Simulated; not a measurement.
**V_Zn in ZnO (P6_3mc), charge +1**

Aim: the structure, spin and electronic states of V_Zn in ZnO (P6_3mc) with charge +1. The model is a cell of 72 host atoms with 1 Zn taken out.

Program: an electronic-structure code. Level of theory: plane-wave PAW DFT, r2SCAN; relaxation and single points of a defect supercell at fixed charge in a uniform background. Results are calculated unless marked as measured.

### 1. The starting structure

The cell holds 71 atoms: 35 Zn and 36 O. Cell: a = 9.705 Å, b = 9.705 Å, c = 10.424 Å, α = 90.0°, β = 90.0°, γ = 120.0°. It derives from ZnO (space group P6_3mc). Nearest the centre at fractional (0.444, 0.556, 0.500): O11 at 1.97 Å, O42 at 1.97 Å, O35 at 1.97 Å, O39 at 1.98 Å, Zn13 at 3.21 Å, Zn44 at 3.21 Å, Zn37 at 3.21 Å, Zn9 at 3.21 Å. The cell carries charge +1.

As a file:

```xyz
71
Lattice="9.7047 0.0000 0.0000 -4.8523 8.4045 0.0000 0.0000 0.0000 10.4244" Properties=species:S:1:pos:R:3 pbc="T T T"
Zn    1.6174    0.9338    2.6083
Zn    0.0000    1.8677    0.0022
O     1.6174    0.9338    4.5862
O     0.0000    1.8677    1.9801
Zn    1.6174    0.9338    7.8205
Zn    0.0000    1.8677    5.2144
O     1.6174    0.9338    9.7984
O     0.0000    1.8677    7.1923
Zn    0.0000    3.7353    2.6083
Zn   -1.6174    4.6692    0.0022
O     0.0000    3.7353    4.5862
O    -1.6174    4.6692    1.9801
Zn    0.0000    3.7353    7.8205
Zn   -1.6174    4.6692    5.2144
O     0.0000    3.7353    9.7984
O    -1.6174    4.6692    7.1923
Zn   -1.6174    6.5368    2.6083
Zn   -3.2349    7.4707    0.0022
O    -1.6174    6.5368    4.5862
O    -3.2349    7.4707    1.9801
Zn   -1.6174    6.5368    7.8205
Zn   -3.2349    7.4707    5.2144
O    -1.6174    6.5368    9.7984
O    -3.2349    7.4707    7.1923
Zn    4.8523    0.9338    2.6083
Zn    3.2349    1.8677    0.0022
O     4.8523    0.9338    4.5862
O     3.2349    1.8677    1.9801
Zn    4.8523    0.9338    7.8205
Zn    3.2349    1.8677    5.2144
O     4.8523    0.9338    9.7984
O     3.2349    1.8677    7.1923
Zn    3.2349    3.7353    2.6083
Zn    1.6174    4.6692    0.0022
O     3.2349    3.7353    4.5862
O     1.6174    4.6692    1.9801
Zn    3.2349    3.7353    7.8205
O     3.2349    3.7353    9.7984
O     1.6174    4.6692    7.1923
Zn    1.6174    6.5368    2.6083
Zn    0.0000    7.4707    0.0022
O     1.6174    6.5368    4.5862
O     0.0000    7.4707    1.9801
Zn    1.6174    6.5368    7.8205
Zn    0.0000    7.4707    5.2144
O     1.6174    6.5368    9.7984
O     0.0000    7.4707    7.1923
Zn    8.0872    0.9338    2.6083
Zn    6.4698    1.8677    0.0022
O     8.0872    0.9338    4.5862
O     6.4698    1.8677    1.9801
Zn    8.0872    0.9338    7.8205
Zn    6.4698    1.8677    5.2144
O     8.0872    0.9338    9.7984
O     6.4698    1.8677    7.1923
Zn    6.4698    3.7353    2.6083
Zn    4.8523    4.6692    0.0022
O     6.4698    3.7353    4.5862
O     4.8523    4.6692    1.9801
Zn    6.4698    3.7353    7.8205
Zn    4.8523    4.6692    5.2144
O     6.4698    3.7353    9.7984
O     4.8523    4.6692    7.1923
Zn    4.8523    6.5368    2.6083
Zn    3.2349    7.4707    0.0022
O     4.8523    6.5368    4.5862
O     3.2349    7.4707    1.9801
Zn    4.8523    6.5368    7.8205
Zn    3.2349    7.4707    5.2144
O     4.8523    6.5368    9.7984
O     3.2349    7.4707    7.1923
```

Screening for the image-charge correction: ε∞ = (5.30, 5.30, 5.34), ε0 = (10.07, 10.07, 10.93), from a response run on this crystal (DFPT, PBEsol) at that run's own cell.

The cell's shortest repeat is 9.7 Å.

The total moment is held at 3 μB.

### 2. Relaxing the atoms, r2SCAN

Each atom starts 0.05 Å or so off its site in a random direction: a symmetric start keeps its symmetry, and would miss off-centre moves and Jahn–Teller distortions. Forces are taken at one point at (¼, ¼, ¼). The cell holds 1 electron fewer than the neutral one, with a uniform background that keeps it neutral on the whole. The moment is locked at 3 μB to get this spin state; other moments, where tried, are runs of their own.

Input file qp1_M3.relax/input.yaml:

```yaml
crystal:
  lattice:
    - [3.23489549, 0.0, 0.0]
    - [-1.61744775, 2.80150168, 0.0]
    - [0.0, 0.0, 5.2122085]
  atoms:
    - { symbol: Zn, position: [0.66666667, 0.33333333, 0.50041752] }
    - { symbol: Zn, position: [0.33333333, 0.66666667, 0.00041752] }
    - { symbol: O, position: [0.66666667, 0.33333333, 0.87989248] }
    - { symbol: O, position: [0.33333333, 0.66666667, 0.37989248] }
  supercell: [3, 3, 2]
  defects: [{ vacancy: 37 }]
total_charge: 1
basis:
  ecutwfc: 500
  xc_grid: 2
hamiltonian:
  xc: r2scan
  pseudopotentials: { kind: paw, paw: { folder: soft_1 } }
kpoints:
  mp_grid: { grid: [1, 1, 1], shift: [0.25, 0.25, 0.25] }
magnetization:
  spin_polarized: true
  initial_magnetization: 3
  spin_locking: { lock_magnetization: hard }
scf:
  occupations: { method: fixed }
  max_iter: 60
output:
  forces: true
  charged_corrections: { epsilon: [5.3, 5.3, 5.34], static_epsilon: [10.07, 10.07, 10.93] }
relax:
  f_tol: 0.02
  max_steps: 80
  random_displacement: { amplitude: 0.05, seed: 977 }
checkpoint:
  write: "../qp1_M3.relax.run"
  compress: false
  write_wavefunctions: true
  write_every: 100000
```

Run with:

```bash
> dft run input.yaml --threads 4 --pin off --max-ram 15073MiB --backend cpu --events-out ev --progress --plain --runs-dir out
```

Numbers of over 12 decimals in the logs are rounded to 6 here.

The log of the run:

```text
[... repeated set-up lines and file paths are left out, and long positions are rounded to six places ...]
Warning: This run holds its total moment fixed (magnetization.spin_locking.lock_magnetization: hard) and mixes its density by anderson or broyden (scf.mixing.algorithm, typed or taken by auto). [...]
Engine: dft, aarch64-unknown-linux-gnu
Pseudopotentials: kind: paw
Pseudopotential: Zn, paw, valence charge 12, recommended cutoff 500 eV (meta_gga), soft_1/Zn.paw
Pseudopotential: O, paw, valence charge 6, recommended cutoff 500 eV (meta_gga), soft_1/O.paw
Functional definition: r2SCAN
  parameter k0 = 0.174
  parameter k1 = 0.065
  parameter a1 = 4.9479
  exchange = r2scan_x(k0 = k0, k1 = k1, a1 = a1)
  correlation = r2scan_c
Crystal: 71 atoms, lattice volume = 850.248 Å³
Basis set: ecut = 500 eV, 21561 PW (Γ), exchange–correlation on 144×144×160 points (8 copies of the dense FFT grid, shifted against one another)
Bands: 390, of which v1, the nominal top of the filled ones, is band 318 counted from 1 (317 counted from 0)
Symmetry: 1 space group operations
k-points: 1
Non-local potential: Zn, projectors of the file, l = 0: 2, l = 1: 2, l = 2: 3, l = 3: 1
Non-local potential: O, projectors of the file, l = 0: 2, l = 1: 2, l = 2: 1
PAW form: soft (Blöchl's): semilocal exchange-correlation on the pseudo side does not see the compensation charge
PAW frozen core: Zn, regenerated for the run's functional (the file was generated under x = pbe(κ = 0.804, μ = 0.219515), c = pbe(β = 0.066725))
PAW frozen core: O, regenerated for the run's functional (the file was generated under x = pbe(κ = 0.804, μ = 0.219515), c = pbe(β = 0.066725))
PAW one-centre angular grid: Zn, 590 points (default); XC on 160 Gauss nodes
PAW one-centre angular grid: O, 302 points (default); XC on 160 Gauss nodes
Initial density: superposition of atomic densities (chi_scale 0.1, normalization cell, long waves kept (reshape's long-wave potential 0.39 eV rms))
Starting moments: Σ|m| = 3 μB on 71 of 71 sites
Initial wavefunctions: pseudopotential atomic-orbital guess
Functional: x = r2scan, c = r2scan; τ floored in thin density (d = 2e-4 eV/Å³)
SCF iter   1: F=—  HF=-136913.221321 eV  |F-HF|=—  |Δ(HF+E_count)|=         —  Δρ=7.44e-2 (↑6.23e-2 ↓7.44e-2)  dr2=8.87e1  dr2_τ=5.07e-1  dr2_m=1.78e0  M=3.000 μB ∫|m|=3.230 μB  β_m=1.20  ethr=3.10e-3  ⟨swp⟩=5.0  Hψ=2856  notcnv=0  defer=136
preconditioner: auto → Resta (q_TF=auto, 2.599 Å⁻¹)  ε∞=5.7  [insulator: Δε(μ)=0.390 eV  Ē_g=14.781 eV  n_scr=242 (ndim 8)  ℏωp=32.1 eV  f_vac=0.007  ε∞_Penn≈5.7]
spin=Collinear: Resta preconditioning applied to the charge; magnetization (m = ρ↑ − ρ↓) channel mixes plain (no charge-response kernel on spin).
SCF iter   2: F=—  HF=-136894.486010 eV  |F-HF|=—  |Δ(HF+E_count)|=    1.87e1  Δρ=3.58e-2 (↑3.58e-2 ↓3.45e-2)  dr2=2.81e1  dr2_τ=1.07e-1  dr2_m=3.02e-2  M=3.000 μB ∫|m|=3.456 μB  β_m=1.20  ethr=3.10e-3  ⟨swp⟩=2.5  Hψ=1450  notcnv=0  defer=137  κ⁻¹=1.0e0(r=1)
SCF iter   3: F=—  HF=-136891.034548 eV  |F-HF|=—  |Δ(HF+E_count)|=    3.45e0  Δρ=1.29e-2 (↑1.05e-2 ↓1.29e-2)  dr2=3.75e0  dr2_τ=4.96e-2  dr2_m=1.32e-1  M=3.000 μB ∫|m|=3.540 μB  β_m=1.20  ethr=3.10e-3  ⟨swp⟩=2.5  Hψ=1354  notcnv=0  defer=138  κ⁻¹=4.1e-2(r=2)
SCF iter   4: F=—  HF=-136890.823657 eV  |F-HF|=—  |Δ(HF+E_count)|=   2.11e-1  Δρ=1.02e-2 (↑7.12e-3 ↓1.02e-2)  dr2=2.31e0  dr2_τ=2.14e-2  dr2_m=7.94e-2  M=3.000 μB ∫|m|=3.528 μB  β_m=1.20  ethr=5.91e-4  ⟨swp⟩=2.5  Hψ=1462  notcnv=0  defer=140  κ⁻¹=1.6e-2(r=3)
SCF iter   5: F=—  HF=-136890.845260 eV  |F-HF|=—  |Δ(HF+E_count)|=   2.16e-2  Δρ=5.37e-3 (↑5.37e-3 ↓5.04e-3)  dr2=8.35e-1  dr2_τ=9.16e-3  dr2_m=1.27e-2  M=3.000 μB ∫|m|=3.543 μB  β_m=1.20  ethr=3.63e-4  ⟨swp⟩=2.0  Hψ=1219  notcnv=0  defer=140  κ⁻¹=1.5e-2(r=4)
SCF iter   6: F=—  HF=-136891.067824 eV  |F-HF|=—  |Δ(HF+E_count)|=   2.23e-1  Δρ=6.00e-3 (↑3.57e-3 ↓6.00e-3)  dr2=5.21e-1  dr2_τ=1.05e-2  dr2_m=5.38e-2  M=3.000 μB ∫|m|=3.562 μB  β_m=1.20  ethr=1.31e-4  ⟨swp⟩=2.0  Hψ=1215  notcnv=0  defer=141  κ⁻¹=3.5e-3(r=5)
SCF iter   7: F=—  HF=-136891.189151 eV  |F-HF|=—  |Δ(HF+E_count)|=   1.21e-1  Δρ=3.65e-3 (↑2.92e-3 ↓3.65e-3)  dr2=1.99e-1  dr2_τ=2.94e-3  dr2_m=1.27e-2  M=3.000 μB ∫|m|=3.567 μB  β_m=1.20  ethr=8.21e-5  ⟨swp⟩=2.0  Hψ=1230  notcnv=0  defer=140  κ⁻¹=1.1e-3(r=6)
SCF iter   8: F=—  HF=-136891.254347 eV  |F-HF|=—  |Δ(HF+E_count)|=   6.52e-2  Δρ=2.86e-3 (↑1.87e-3 ↓2.86e-3)  dr2=1.11e-1  dr2_τ=1.90e-3  dr2_m=1.01e-2  M=3.000 μB ∫|m|=3.571 μB  β_m=1.20  ethr=3.14e-5  ⟨swp⟩=2.5  Hψ=1253  notcnv=0  defer=141  κ⁻¹=4.9e-4(r=7)
SCF iter   9: F=—  HF=-136891.270048 eV  |F-HF|=—  |Δ(HF+E_count)|=   1.57e-2  Δρ=2.73e-3 (↑1.08e-3 ↓2.73e-3)  dr2=9.76e-2  dr2_τ=1.70e-3  dr2_m=1.13e-2  M=3.000 μB ∫|m|=3.572 μB  β_m=1.20  ethr=1.74e-5  ⟨swp⟩=2.0  Hψ=1329  notcnv=0  defer=141  κ⁻¹=4.3e-4(r=8)
SCF iter  10: F=—  HF=-136891.264871 eV  |F-HF|=—  |Δ(HF+E_count)|=   5.18e-3  Δρ=1.22e-3 (↑3.80e-4 ↓1.22e-3)  dr2=2.55e-2  dr2_τ=3.31e-4  dr2_m=2.47e-3  M=3.000 μB ∫|m|=3.577 μB  β_m=1.20  ethr=1.54e-5  ⟨swp⟩=2.0  Hψ=1236  notcnv=0  defer=141  κ⁻¹=1.6e-4(r=8)
SCF iter  11: F=—  HF=-136891.261124 eV  |F-HF|=—  |Δ(HF+E_count)|=   3.75e-3  Δρ=5.00e-4 (↑2.91e-4 ↓5.00e-4)  dr2=3.59e-3  dr2_τ=7.74e-5  dr2_m=3.97e-4  M=3.000 μB ∫|m|=3.579 μB  β_m=1.20  ethr=4.01e-6  ⟨swp⟩=2.0  Hψ=1225  notcnv=0  defer=141  κ⁻¹=1.2e-3(r=8)
SCF iter  12: F=—  HF=-136891.262720 eV  |F-HF|=—  |Δ(HF+E_count)|=   1.60e-3  Δρ=3.97e-4 (↑2.51e-4 ↓3.97e-4)  dr2=2.04e-3  dr2_τ=2.99e-5  dr2_m=1.47e-4  M=3.000 μB ∫|m|=3.579 μB  β_m=1.20  ethr=5.65e-7  ⟨swp⟩=2.0  Hψ=1341  notcnv=0  defer=136  κ⁻¹=1.4e-4(r=8)
SCF iter  13: F=—  HF=-136891.264114 eV  |F-HF|=—  |Δ(HF+E_count)|=   1.39e-3  Δρ=2.61e-4 (↑1.97e-4 ↓2.61e-4)  dr2=7.43e-4  dr2_τ=1.28e-5  dr2_m=4.99e-5  M=3.000 μB ∫|m|=3.579 μB  β_m=1.20  ethr=3.21e-7  ⟨swp⟩=2.0  Hψ=1236  notcnv=0  defer=140  κ⁻¹=1.7e-4(r=8)
SCF iter  14: F=—  HF=-136891.265123 eV  |F-HF|=—  |Δ(HF+E_count)|=   1.01e-3  Δρ=2.02e-4 (↑1.48e-4 ↓2.02e-4)  dr2=6.02e-4  dr2_τ=8.70e-6  dr2_m=4.23e-5  M=3.000 μB ∫|m|=3.579 μB  β_m=1.20  ethr=1.17e-7  ⟨swp⟩=2.0  Hψ=1236  notcnv=0  defer=141  κ⁻¹=1.2e-4(r=8)
SCF iter  15: F=—  HF=-136891.266041 eV  |F-HF|=—  |Δ(HF+E_count)|=   9.18e-4  Δρ=1.65e-4 (↑8.45e-5 ↓1.65e-4)  dr2=3.77e-4  dr2_τ=4.63e-6  dr2_m=3.70e-5  M=3.000 μB ∫|m|=3.578 μB  β_m=1.20  ethr=9.48e-8  ⟨swp⟩=2.0  Hψ=1234  notcnv=0  defer=141  κ⁻¹=8.0e-5(r=8)
[...]
SCF iter   8: F=—  HF=-136892.631319 eV  |F-HF|=—  |Δ(HF+E_count)|=   6.48e-7  Δρ=1.53e-5 (↑7.13e-6 ↓1.53e-5)  dr2=3.55e-6  dr2_τ=6.25e-8  dr2_m=3.93e-7  M=3.000 μB ∫|m|=3.606 μB  β_m=1.20  ethr=1.70e-9  ⟨swp⟩=2.0  Hψ=1247  notcnv=0  defer=135  κ⁻¹=2.8e-4(r=7)
SCF iter   9: F=—  HF=-136892.631320 eV  |F-HF|=—  |Δ(HF+E_count)|=   3.86e-7  Δρ=8.19e-6 (↑5.15e-6 ↓8.19e-6)  dr2=1.27e-6  dr2_τ=1.73e-8  dr2_m=8.95e-8  M=3.000 μB ∫|m|=3.606 μB  β_m=1.20  ethr=5.59e-10  ⟨swp⟩=2.0  Hψ=1218  notcnv=0  defer=135  κ⁻¹=1.2e-4(r=8)
SCF iter  10: F=—  HF=-136892.631320 eV  |F-HF|=—  |Δ(HF+E_count)|=   1.35e-7  Δρ=6.65e-6 (↑3.70e-6 ↓6.65e-6)  dr2=8.82e-7  dr2_τ=1.12e-8  dr2_m=6.07e-8  M=3.000 μB ∫|m|=3.606 μB  β_m=1.20  ethr=2.00e-10  ⟨swp⟩=2.0  Hψ=1242  notcnv=0  defer=135  κ⁻¹=2.1e-4(r=8)
SCF iter  11: F=—  HF=-136892.631320 eV  |F-HF|=—  |Δ(HF+E_count)|=   1.05e-7  Δρ=5.46e-6 (↑2.13e-6 ↓5.46e-6)  dr2=4.18e-7  dr2_τ=7.86e-9  dr2_m=5.73e-8  M=3.000 μB ∫|m|=3.606 μB  β_m=1.20  ethr=1.39e-10  ⟨swp⟩=2.0  Hψ=1243  notcnv=0  defer=135  κ⁻¹=1.4e-4(r=8)
SCF iter  12: F=—  HF=-136892.631320 eV  |F-HF|=—  |Δ(HF+E_count)|=   1.50e-8  Δρ=2.46e-6 (↑1.14e-6 ↓2.46e-6)  dr2=9.69e-8  dr2_τ=1.64e-9  dr2_m=1.11e-8  M=3.000 μB ∫|m|=3.606 μB  β_m=1.20  ethr=1.57e-11  ⟨swp⟩=2.0  Hψ=2338  notcnv=0  κ⁻¹=1.2e-4(r=8)
SCF iter  13: F=-136892.631320 eV  HF=-136892.631320 eV  |F-HF|=8.21e-9  |Δ(HF+E_count)|=   1.57e-9  Δρ=7.33e-7 (↑5.87e-7 ↓7.33e-7)  dr2=8.37e-9  dr2_τ=1.09e-10  dr2_m=3.54e-10  M=3.000 μB ∫|m|=3.606 μB  ethr=1.53e-11  ⟨swp⟩=3.0  Hψ=1988  notcnv=0
SCF 6 converged in 13 iterations: F = -136892.631320 eV  dr2 = 8.37e-9
relax step   6: F+E_penalty+E_count = -136892.63132001 eV  Δ(F+E_penalty+E_count) = -1.262e-4 eV  max|allowed force component| = 1.291e-2 eV/Å  Δτ_max = 0.0054 Å  (13 SCF iters, accepted)
NSCF: frozen V_eff on 1 k-points
the band table was solved once a step of the walk had ended and its energy, with any forces and stress, was formed, with the checks that follow a solve (3052 applications of the Hamiltonian). They found nothing against the state; [...]
iter 1 solved again at ethr=1.36e-12 eV; its pass at ethr=3.10e-3 eV (dr2=8.66e-9 eV) is discarded
SCF iter   1: F=—  HF=-136892.631320 eV  |F-HF|=—  |Δ(HF+E_count)|=         —  Δρ=7.34e-7 (↑5.85e-7 ↓7.34e-7)  dr2=8.37e-9  dr2_τ=1.09e-10  dr2_m=3.54e-10  M=3.000 μB ∫|m|=3.606 μB  β_m=1.20  ethr=1.36e-12  ⟨swp⟩=2.0  Hψ=2788  notcnv=0
SCF iter   2: F=-136892.631320 eV  HF=-136892.631320 eV  |F-HF|=4.19e-9  |Δ(HF+E_count)|=   5.27e-9  Δρ=5.76e-7 (↑4.67e-7 ↓5.76e-7)  dr2=5.97e-9  dr2_τ=4.46e-11  dr2_m=1.21e-10  M=3.000 μB ∫|m|=3.606 μB  ethr=1.32e-12  ⟨swp⟩=2.0  Hψ=1423  notcnv=0
SCF 7 converged in 2 iterations: F = -136892.631320 eV  dr2 = 5.97e-9
NSCF: frozen V_eff on 1 k-points
the band table was solved once a step of the walk had ended and its energy, with any forces and stress, was formed, with the checks that follow a solve (2203 applications of the Hamiltonian). They found nothing against the state; [...]
SCF converged after 2 iterations
Stability not checked: this state was not tested for a lower state beside it, because the mixer in use, unlike msr1, does not test its closes by its own steps (another_mixer; see scf.mixing.algorithm and scf.lower_state_search)
Magnetization: 3.0000 μB (319.0000 up, 316.0000 down)
Absolute magnetization: 3.6197 μB (∫|ρ↑−ρ↓|, with the PAW one-centre terms)
Spin contamination: 0.0146 ħ² per cell (⟨S²⟩ above its minimum at these occupations)
Per-site moments (μB) at R_I (Å): [(0.010401, 0.812244), (0.012792, 0.812045), (0.029369, 0.810564), [... 68 left out ...]
Free energy (F): -136892.631320 eV
Harris-Foulkes:  -136892.631320 eV  (|F-HF|=4.19e-9)
Internal energy: -136892.631320 eV  (E = F + TS)
E sigma→0 (E₀):  -136892.631320 eV
Fermi energy:    6.319949 (↑ 6.289194, ↓ 6.319949) eV
--- Per-component energies (eV) ---
  E_band       = 599.268002
  E_kinetic    = 11164.742712
  E_local      = -79802.592846  (includes V_loc(G=0)·N_el)
  E_nonlocal   = 30953.200645
  E_hartree    = 30183.637125
  E_xc         = -4963.445421
  E_vxc        = -5419.828706  (∫ρ·V_xc dr)
  E_paw        = -73062.253840  (= ΣΔE_a)
  E_vpaw       = -16984.566138  (= ΣTr[D̂ρ^β])
  E_aug_tail   = 0.011648  (compensation charges beyond the density's cutoff)
  E_vtau       = 321.028677  (kinetic-family band-sum trace: ∫τ·v_τ [+ j·A + Jᵃ·Aᵃ] dr)
  E_ewald      = -51358.389873
  E_core_change = -7.541471  (= ΣΔE_core)
  E_smearing   = -0.000000  (= −TS)
  E_closure    = -0.000000  (closes the sum)
  E_deformation_potential = 13.852491  (in the stress; not in F)
  Σ components = -136892.631320   (vs F -136892.631320, Δ=0.00e0)
--- Forces (eV/Å), atoms counted from 1 ---
  atom   1  Zn    -0.00029784    -0.00160303     0.00126850
  atom   2  Zn    -0.00107619     0.00392266    -0.00012760
  [... 6 atoms left out ...]
  atom   9  Zn     0.00222793    -0.00098160     0.00552018
  [... 1 atom left out ...]
  atom  11  O      0.00303320     0.00413426    -0.01179492
  [... 1 atom left out ...]
  atom  13  Zn    -0.00014995     0.00035750    -0.00101041
  [... 19 atoms left out ...]
  atom  33  Zn    -0.00192527     0.00004556     0.00204830
  [... 1 atom left out ...]
  atom  35  O      0.01298512     0.00727640     0.00296208
  [... 1 atom left out ...]
  atom  37  Zn    -0.00109959     0.00129836    -0.00038385
  [... 1 atom left out ...]
  atom  39  O      0.00105143    -0.00874060    -0.00369631
  atom  40  Zn     0.00149646    -0.00046068     0.00377402
  [... 1 atom left out ...]
  atom  42  O     -0.00262306     0.00386615    -0.00688286
  [... 1 atom left out ...]
  atom  44  Zn    -0.00058023     0.00685464     0.00254840
  [... 27 atoms left out ...]
  max |Σ_I F_I| component: 6.53e-3 eV/Å
--- Charged-cell corrections in eV (Makov–Payne, q = +1.000 e, ε = [10.070, 10.070, 10.930]) ---
  F (periodic)     = -136892.631320  (uncorrected; the corrections below are reported, never added to it)
  E_corr1          = +0.209311  (monopole, q²α_M/2ε̄L, of the cell on which ε is isotropic)
  F Makov-Payne    = -136892.422009  (F + E_corr1; no measured alignment; for a localised charge, not one spread in a band: unchecked)
  no potential alignment in this run, which stands beside a crystal: run the host's input off dft write-host-input, and read the two finished runs by dft place-levels (neither reads a slab, a wire or a sheet, whose cell leaves a vacuum)
--- Band table (eV) ---
  k-point 0 ↑: bands = ["-12.4887", "-12.3820", "-12.3622", "-12.3049", [... 382 left out ...] "17.3755", "17.5166", "17.5351", "17.6402"]
  k-point 0 ↓: bands = ["-12.3912", "-12.2777", "-12.2537", "-12.2079", [... 382 left out ...] "17.4024", "17.5200", "17.5399", "17.6596"]
--- Relaxed structure (6 steps of the walk, 6 accepted, 0 SCFs on fresh bases) ---
  F+E_penalty+E_count = -136892.63132001 eV   max|allowed force component| = 1.291e-2 eV/Å
  atoms:
    - { symbol: Zn, position: [0.222213, 0.111467, 0.250336] }
    - { symbol: Zn, position: [0.109755, 0.221983, 0.000446] }
    [... 6 atoms left out ...]
    - { symbol: Zn, position: [0.224556, 0.445960, 0.252531] }
    [... 1 atom left out ...]
    - { symbol: O, position: [0.198859, 0.434044, 0.434561] }
    [... 1 atom left out ...]
    - { symbol: Zn, position: [0.222609, 0.444893, 0.747249] }
    [... 19 atoms left out ...]
    - { symbol: Zn, position: [0.553626, 0.445667, 0.251630] }
    [... 1 atom left out ...]
    - { symbol: O, position: [0.566125, 0.433130, 0.434052] }
    [... 1 atom left out ...]
    - { symbol: Zn, position: [0.554965, 0.444990, 0.747207] }
    [... 1 atom left out ...]
    - { symbol: O, position: [0.444035, 0.555624, 0.706512] }
    - { symbol: Zn, position: [0.552727, 0.773483, 0.252259] }
    [... 1 atom left out ...]
    - { symbol: O, position: [0.565739, 0.798955, 0.434255] }
    [... 1 atom left out ...]
    - { symbol: Zn, position: [0.554049, 0.776904, 0.748020] }
    [... 27 atoms left out ...]
```

The job ended after 9.1 min (4 threads of Arm Neoverse V2, shared host; peak memory 4.9 GiB; 36 min of CPU time).

Relaxation path:

| step | energy less that of the first step (eV) | largest force component (eV/Å) |
| --- | --- | --- |
| 1 | 0.0000 | 1.0970 |
| 2 | -0.7931 | 0.6457 |
| 3 | -1.3274 | 0.1893 |
| 4 | -1.3630 | 0.0635 |
| 5 | -1.3651 | 0.0204 |
| 6 | -1.3652 | 0.0129 |

The atoms that moved most (Å, from the sites as typed, ahead of the random displacement, the mean shift of all atoms taken out):

| atom | dx | dy | dz | length |
| --- | --- | --- | --- | --- |
| O35 | 0.164 | -0.095 | -0.063 | 0.200 |
| O11 | -0.170 | -0.087 | -0.058 | 0.199 |
| O42 | 0.003 | 0.178 | -0.061 | 0.189 |
| O39 | 0.002 | 0.001 | 0.171 | 0.171 |
| Zn34 | -0.006 | 0.000 | -0.046 | 0.047 |
| O36 | 0.003 | -0.007 | -0.042 | 0.042 |
| Zn40 | 0.000 | -0.036 | 0.019 | 0.041 |
| Zn13 | 0.008 | 0.004 | -0.033 | 0.034 |

The largest force component ends at 0.0129 eV/Å, within the tolerance of 0.02 eV/Å. The energy fell by 1.37 eV, counted from the randomly displaced start.

Neighbours of the ideal centre at the end:

```
atom  distance (Å)
 O39         2.151
 O42         2.158
 O35         2.164
 O11         2.175
Zn40         3.168
 Zn9         3.175
Zn37         3.175
Zn33         3.179
Zn13         3.179
Zn44         3.183
Zn61         3.210
Zn30         3.214
Zn69         3.217
Zn45         3.219
 Zn6         3.224
Zn14         3.224
```

[end of part 1 of 2]

[Logs are printed without paths, hosts, clocks, repeated set-up lines and the standing remarks that a program may print on its own settings, such as how far it seeks lower states.]

[Hosts, paths, dates, database ids (printed as entryN), source tags and the programs' standing remarks are cut or masked in the printed files.]

[A defect's name tells the site on which it was built; relaxed atoms can leave that site.]

[For some hosts the program warned that the k-mesh of the response run may be too coarse for force constants and the static dielectric constant; such warnings are not shown here.]
